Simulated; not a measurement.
# Angle-resolved view of the (110) face of fcc Al (8-atom slab), part 2 of 3

Aim: the bands that angle-resolved photoemission would see on the (110) face of fcc Al (8-atom slab), and the vacuum level.

Measurements to set the runs against:
- Work function, clean Al(110): 4.28 eV (quoted literature experimental value). Quoted in “Microstructure, Corrosion and Mechanical Properties of TiC Particles/Al-5Mg Composite Fillers for Tungsten Arc Welding of 5083 Aluminum Alloy”, 2019, pmc:6766326.

DFT, PBEsol, plane-wave PAW, default files, scalar-relativistic.

So far, work function, upper face (eV): step 3 (relaxation) 4.18.

**4. Bands by layer (continued)**

Maxima picked by a test of local sharpness, so broad peaks and shoulders can be missing; peaks within 0.45 eV of a curve's cut are left out. Valence peaks, by row:

```
photon energy (eV)  binding energy (eV)  height (% of the maximum within 13 eV)  main shell  its share (%)
              21.2                  8.5                                   51.61       Al 3s          84.76
              21.2                 6.45                                   66.48       Al 3s          82.72
              21.2                 4.35                                   92.66       Al 3s          83.41
              21.2                 2.95                                   99.12       Al 3s          79.19
              21.2                  2.1                                   77.23       Al 3s          75.43
              21.2                  0.7                                     100       Al 3s          79.24
              21.2                 0.25                                   89.51       Al 3s          79.76
                60                 8.45                                   43.26       Al 3s           51.3
                60                 6.45                                   59.46       Al 3p          51.91
                60                 4.35                                   82.39       Al 3p          51.15
                60                  2.9                                   98.95       Al 3p          59.01
                60                    2                                   84.26       Al 3p          64.99
                60                 1.15                                   95.82       Al 3p          60.57
                60                  0.7                                     100       Al 3p          59.55
                60                 0.25                                   88.87       Al 3p          58.12
               150                 8.45                                   44.79       Al 3s          52.86
               150                 6.45                                   60.86       Al 3p          50.55
               150                 4.35                                   83.79       Al 3s          50.51
               150                  2.9                                   99.22       Al 3p           57.1
               150                    2                                   84.28       Al 3p          63.09
               150                 1.15                                    95.9       Al 3p          58.14
               150                  0.7                                     100       Al 3p          56.93
               150                 0.25                                   88.67       Al 3p           55.9
              1487                  8.5                                   52.81       Al 3s          89.49
              1487                 6.45                                   67.24       Al 3s          87.96
              1487                 4.35                                   93.89       Al 3s          88.51
              1487                 2.95                                   98.77       Al 3s           85.4
              1487                  2.1                                   75.93       Al 3s          82.53
              1487                  0.7                                     100       Al 3s          85.56
              5950                 9.75                                   40.56       Al 3s          98.49
              5950                  8.5                                   54.71       Al 3s          97.76
              5950                 6.45                                   68.66       Al 3s           97.4
              5950                 4.35                                   96.32       Al 3s          97.53
              5950                 2.95                                   98.51       Al 3s          96.78
              5950                  2.1                                   73.77       Al 3s          96.05
              5950                  0.7                                     100       Al 3s          96.83
```

The planar mean, electrostatic potential oscillates, so the rows of the table below give means over windows of 1.45 Å about each position, cut where the curve ends. Its maxima inside the range that stand out by 2 % of the span (Å: eV): 9.5: -4.22, 10.8: -4.04, 12.3: -4.11, 13.7: -4.11, 15.2: -4.04, 16.5: -4.22. Its minima: 8.7: -5.93, 10.1: -4.76, 11.6: -4.95, 13.0: -5.11, 14.5: -4.95, 15.9: -4.76, 17.3: -5.93.

From the Fermi level. The planar mean, electrostatic potential by z; means over each step:

```
z (Å)  planar mean, electrostatic potential (eV)
 0.72                                       4.18
 2.17                                       4.18
 3.62                                       4.18
 5.07                                       4.14
 6.52                                       2.94
 7.97                                      -3.59
 9.42                                      -4.75
10.87                                      -4.44
12.32                                      -4.55
13.77                                      -4.55
15.22                                      -4.43
16.67                                      -4.80
18.12                                      -3.26
19.57                                       3.14
21.02                                       4.15
22.47                                       4.18
23.92                                       4.18
25.37                                       4.18
```

The intensity has structure finer than the step of the table below, so its rows give means over 1 eV, whole bins alone (the curve runs from -12.6 to 1.38 eV). Peaks (eV: height): Al K-beta -2.7: 100.0; Al K-beta, E along x -1.8: 97.1; Al K-beta, E along y -2.7: 103; Al K-beta, E along z -0.7: 121; Al L2,3 -4.3: 98.6, -2.9: 99.5, -0.7: 99.1.

Shapes are the site's partial DOS without matrix elements, which overweights lines from ligand s bands. Intensity against emission energy less the core level's binding energy, zero at the Fermi level; means over each step; values in % of the unpolarised maximum:

```
emission energy less the core level's binding energy (eV)  Al K-beta  Al K-beta, E along x  Al K-beta, E along y  Al K-beta, E along z  Al L2,3
                                                      -12       2.19                  2.20                  2.28                  2.08     1.45
                                                      -11       5.63                  5.64                  5.81                  5.44     11.3
                                                      -10       17.3                  17.4                  17.9                  16.4     35.2
                                                       -9       31.1                  31.7                  32.5                  29.2     44.6
                                                       -8       42.0                  43.6                  45.2                  37.3     50.0
                                                       -7       52.3                  52.5                  55.2                  49.2     59.8
                                                       -6       59.2                  60.8                  65.1                  51.6     63.7
                                                       -5       68.3                  67.7                  74.8                  62.5     78.3
                                                       -4       75.0                  75.2                  85.6                  64.1     80.2
                                                       -3       93.8                  90.6                  97.2                  93.5     85.0
                                                       -2       96.3                  94.0                  98.6                  96.1     63.5
                                                       -1       95.1                  90.4                  81.5                   113     90.3
                                                        0       52.1                  48.9                  40.4                  60.4     48.0
```

Window up to 2.2 eV. Shell moments, by row:

```
element  shell  occupied states an atom  centre of occupied part (eV)  rms width of occupied part (eV)  centre up to the window's top (eV)  rms width up to the window's top (eV)
     Al     3s                   0.9758                        -4.639                             2.94                              -3.279                                  3.568
     Al     3p                    1.978                        -3.985                            2.694                              -2.581                                  3.271
```

Shapes are the site's partial DOS without matrix elements, which overweights lines from ligand s bands. Emission peaks, by row:

```
                line  energy (eV)  height (%)
           Al K-beta         -6.3       58.53
           Al K-beta        -4.35       75.12
           Al K-beta        -2.75         100
           Al K-beta         -1.9       97.32
           Al K-beta        -1.15       97.24
Al K-beta, E along x         -6.2       60.55
Al K-beta, E along x        -4.35       75.09
Al K-beta, E along x        -2.85       94.68
Al K-beta, E along x         -1.8       97.22
Al K-beta, E along x         -0.8       92.56
Al K-beta, E along y         -4.3       87.27
Al K-beta, E along y        -2.75       102.7
Al K-beta, E along y           -2       102.3
Al K-beta, E along y        -1.35       93.09
Al K-beta, E along z         -6.6       53.77
Al K-beta, E along z         -4.9          65
Al K-beta, E along z        -2.55       103.6
Al K-beta, E along z        -0.75       120.8
             Al L2,3        -4.95       81.47
             Al L2,3         -4.3       98.89
             Al L2,3         -3.6        74.6
             Al L2,3        -2.95         100
             Al L2,3         -2.1       72.77
             Al L2,3         -1.2       93.31
             Al L2,3        -0.75       99.13
             Al L2,3        -0.15       96.07
```

Broadened DOS, unweighted empty DOS against E, zero at the Fermi level; read off at these points:

```
E (eV)  broadened DOS, unweighted empty DOS (states/eV/cell)
 -0.93                                                4.8e-5
 -0.82                                                3.3e-4
 -0.72                                               0.00183
 -0.53                                                0.0323
 -0.42                                                 0.102
 -0.33                                                 0.269
 -0.23                                                 0.592
 -0.12                                                  1.10
 -0.03                                                  1.74
  0.07                                                  2.38
  0.17                                                  2.88
  0.28                                                  3.16
  0.38                                                  3.26
  0.47                                                  3.28
  0.57                                                  3.32
  0.78                                                  3.66
  0.88                                                  3.91
  0.97                                                  4.12
  1.07                                                  4.21
  1.18                                                  4.17
  1.38                                                  3.90
  1.48                                                  3.82
  1.57                                                  3.84
```

The spectra weight each projected shell by its atomic cross section (Dirac–Hartree–Slater) and angular factor, for linear light with the analyser at 0° from the polarisation. Broadening, on top of any smearing of the DOS itself: a Gaussian of 0.3 eV and a Lorentzian of 0.05 eV plus 0.03 times the binding energy (full widths), Fermi edge at 300 K. Each atom is damped by exp[−depth/(λ cos θ)], θ = 0° from the normal, λ from the universal curve. Curves are cut 10 eV under the photon energy, above any shell that the free atom's threshold puts out of reach, or at the lower edge of the window: 11.2 eV at 21.2 eV, 12.7 eV at 60 eV, 12.7 eV at 150 eV, 12.7 eV at 1486.7 eV and 12.7 eV at 5950 eV. Dipole terms alone, which is rough above 3 keV; no background, satellites or final-state effects.

How the area divides among the shells (%):

```
shell  21.2 eV  60 eV  150 eV  1486.7 eV  5950 eV
Al 3s     81.4   44.9    46.8       87.0     97.2
Al 3p     18.6   55.1    53.2       13.0      2.8
```

Cross sections used, in Mb an electron:

```
shell  21.2 eV  60 eV  150 eV  1486.7 eV  5950 eV
Al 3s     0.15   0.11   0.028     3.5e-4   1.0e-5
Al 3p    0.070  0.084   0.018     4.0e-5   3.1e-7
```

Regions along c: top from 15.9 to 22.0 Å, middle from 11.0 to 15.1 Å.

States with weight above 0.08 nearest the zero at X of the zone, within the window kept, -8.0 to 2.5 eV (levels that the program groups as degenerate share a row):

```
E (eV)  weight, total  weight, top  weight, middle
 -7.88           2.00         0.58            0.39
 -6.75           2.00         0.61            0.69
 -5.08           2.00         0.51            0.78
 -3.20           2.00         0.56            0.49
 -1.10           2.00         0.62            0.58
  1.15           2.00         0.63            0.55
```

States with weight above 0.08 nearest the zero at Γ of the zone, within the window kept, -8.0 to 2.5 eV (levels that the program groups as degenerate share a row):

```
E (eV)  weight, total  weight, top  weight, middle
 -2.63           1.00         0.12            0.59
 -2.00           1.00         0.30            0.17
 -1.30           1.00         0.34            0.25
 -1.30           1.00         0.11            0.61
 -0.95           1.00         0.31            0.35
 -0.58           1.00         0.28            0.20
  0.37           1.00         0.33            0.26
  0.66           1.00         0.24            0.41
  1.03           1.00         0.31            0.27
  2.29           1.00         0.24            0.43
```

States with weight above 0.08 nearest the zero at Y of the zone, within the window kept, -8.0 to 2.5 eV (levels that the program groups as degenerate share a row):

```
E (eV)  weight, total  weight, top  weight, middle
 -6.36           2.00         0.23            1.19
 -5.69           2.00         0.58            0.37
 -4.58           2.00         0.60            0.72
 -2.96           2.00         0.53            0.74
 -0.88           2.00         0.57            0.46
  1.03           2.00         0.64            0.59
  1.51           2.00         0.24            1.16
  2.13           2.00         0.59            0.36
```

States with weight above 0.08 nearest the zero at S of the zone, within the window kept, -8.0 to 2.5 eV (levels that the program groups as degenerate share a row):

```
E (eV)  weight, total  weight, top  weight, middle
 -4.30           2.00         0.23            1.17
 -4.10           2.00         0.27            1.13
 -3.67           2.00         0.60            0.35
 -3.40           2.00         0.55            0.44
 -2.63           2.00         0.63            0.67
 -2.26           2.00         0.51            0.82
 -1.18           2.00         0.49            0.77
 -0.35           2.00         0.60            0.66
  1.14           2.00         0.49            0.60
  1.16           2.00         0.70            0.29
```

The largest force component on a free atom is 0.046 eV/Å, a little over the usual target of 0.03 eV/Å. At the Fermi level the DOS is 3.88 states/eV a cell, and on the broadened curves Al 3p holds 66 % of the total there.

Measured cost: 6.7 s on 8 threads of Arm Neoverse V1, shared host (SCF, states at listed k-points and DOS, PBEsol, Al, 8 atoms, k-mesh 10×14×1, cutoff 420 eV).

[end of part 2 of 3]

[Logs are printed without paths, hosts, clocks, repeated set-up lines and the standing remarks that a program may print on its own settings, such as how far it seeks lower states.]

[Hosts, paths, dates, database ids (printed as entryN), source tags and the programs' standing remarks are cut or masked in the printed files.]

[Maps of the electrostatic potential energy from the program leave out the sawtooth potential of an applied field or a dipole correction, so their vacuum need not be flat; work functions include it.]
